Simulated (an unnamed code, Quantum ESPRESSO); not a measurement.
# Si: heat capacity C_V against temperature, fitted and tested on a withheld row

This is not the structure that Si takes at ambient pressure and room temperature (diamond type); it is a model or a phase of other conditions.

System: Si, 8 Si in the cell, space group P6_3/mmc. Cell as run: a = 3.805, b = 3.805, c = 12.501 Å, angles 90.0, 90.0, 120.0°, 8 atoms.

Method: DFT LDA, scalar-relativistic, plane waves, PseudoDojo norm-conserving pseudopotentials (Quantum ESPRESSO 7.5). Settings shared by all rows: cutoff 32 Ry, 9×9×4 k-mesh, fixed occupations, 3×3×1 q-mesh, acoustic sum rule “crystal”, DOS mesh 14×14×4. QE PseudoDojo and the unnamed code, PAW differ by 1.7 cm⁻¹ in the root mean square and by 2.4 cm⁻¹ at most, 0.5 % of the highest mode compared (acoustic modes at Γ left out; ph.x's values are those before the sum rule). These are harmonic frequencies at zero temperature: anharmonic shifts and linewidths and thermal expansion are left out. The unnamed code's log warns that force constants on this k mesh are to be taken as unconverged, an error that the frequencies of both programs share. The cutoff lies under the value recommended for these files.

Harmonic thermodynamic functions per atom, summed over the density of states scaled to three modes an atom; melting is ignored.

Results; the value marked ? is withheld:

```tsv
temperature (K)	heat capacity C_V (J/mol-atom/K)
0	0.00
50	2.63
100	7.72
200	15.78
300	19.88
400	21.84
500	22.87
600	?
700	23.85
800	24.10
900	24.27
1000	24.40
```

**Question.** Fit the rows given and predict the heat capacity C_V at temperature = 600 K.

**Law.** At high temperature the harmonic heat capacity approaches 3R as C_V = 3R (1 − Θ²/20T² + b/T⁴), a parabola in 1/T², with Θ the second-moment Debye temperature. Only rows above 0.85 × 3R are used. In symbols, C_V = c0 + c1 w + c2 w², w = 10⁴/T², with heat capacity C_V in J/mol-atom/K.

**Fit.** Least squares on 6 rows gives c0 = 24.9472, c1 = -55.8121 and c2 = 97.5134.

```tsv
temperature (K)	w	computed	fit	computed − fit
400	0.0625	21.84	21.840	0.000
500	0.04	22.87	22.871	-0.001
700	0.020408	23.85	23.849	0.001
800	0.015625	24.10	24.099	0.001
900	0.012346	24.27	24.273	-0.003
1000	0.01	24.40	24.399	0.001
```

The intercept, 24.95, stands against 3R = 24.94 J/(mol K). From the linear term, Θ = √(−20 × 10⁴ c1 / c0) = 669 K.

**Prediction.** At temperature = 600 K, w = 0.027778, so the law predicts 23.472 J/mol-atom/K. The computed value is 23.47 J/mol-atom/K, within one unit of its last digit of the prediction. The row lies between fitted rows, so this is an interpolation. The miss is of the size of the rounding of the printed values.

Measured cost of this study's runs, whether or not they are used above (LDA, Si, 8 atoms, k-mesh 9×9×4, cutoff 32 Ry), on shared hosts:

| program | run | q-mesh | hardware | wall time |
| --- | --- | --- | --- | --- |
| Quantum ESPRESSO's pw.x | SCF | – | 4 MPI ranks of Arm Neoverse V2 | 13 s |
| Quantum ESPRESSO's ph.x | phonons by linear response | 3×3×1 | 4 MPI ranks of Arm Neoverse V2 | 67 min |
| Quantum ESPRESSO's matdyn.x | phonon density of states | 3×3×1 | 1 thread of Arm Neoverse V2 | 13 s |

Each time is that of one step. Some steps read the files of earlier runs, which need not all be listed here.

[Host names and launcher messages were left out of these logs when they were recorded.]

[Logs are printed without paths, hosts, clocks, repeated set-up lines and the standing remarks that a program may print on its own settings, such as how far it seeks lower states.]

[Hosts, paths, dates, database ids (printed as entryN), source tags and the programs' standing remarks are cut or masked in the printed files.]
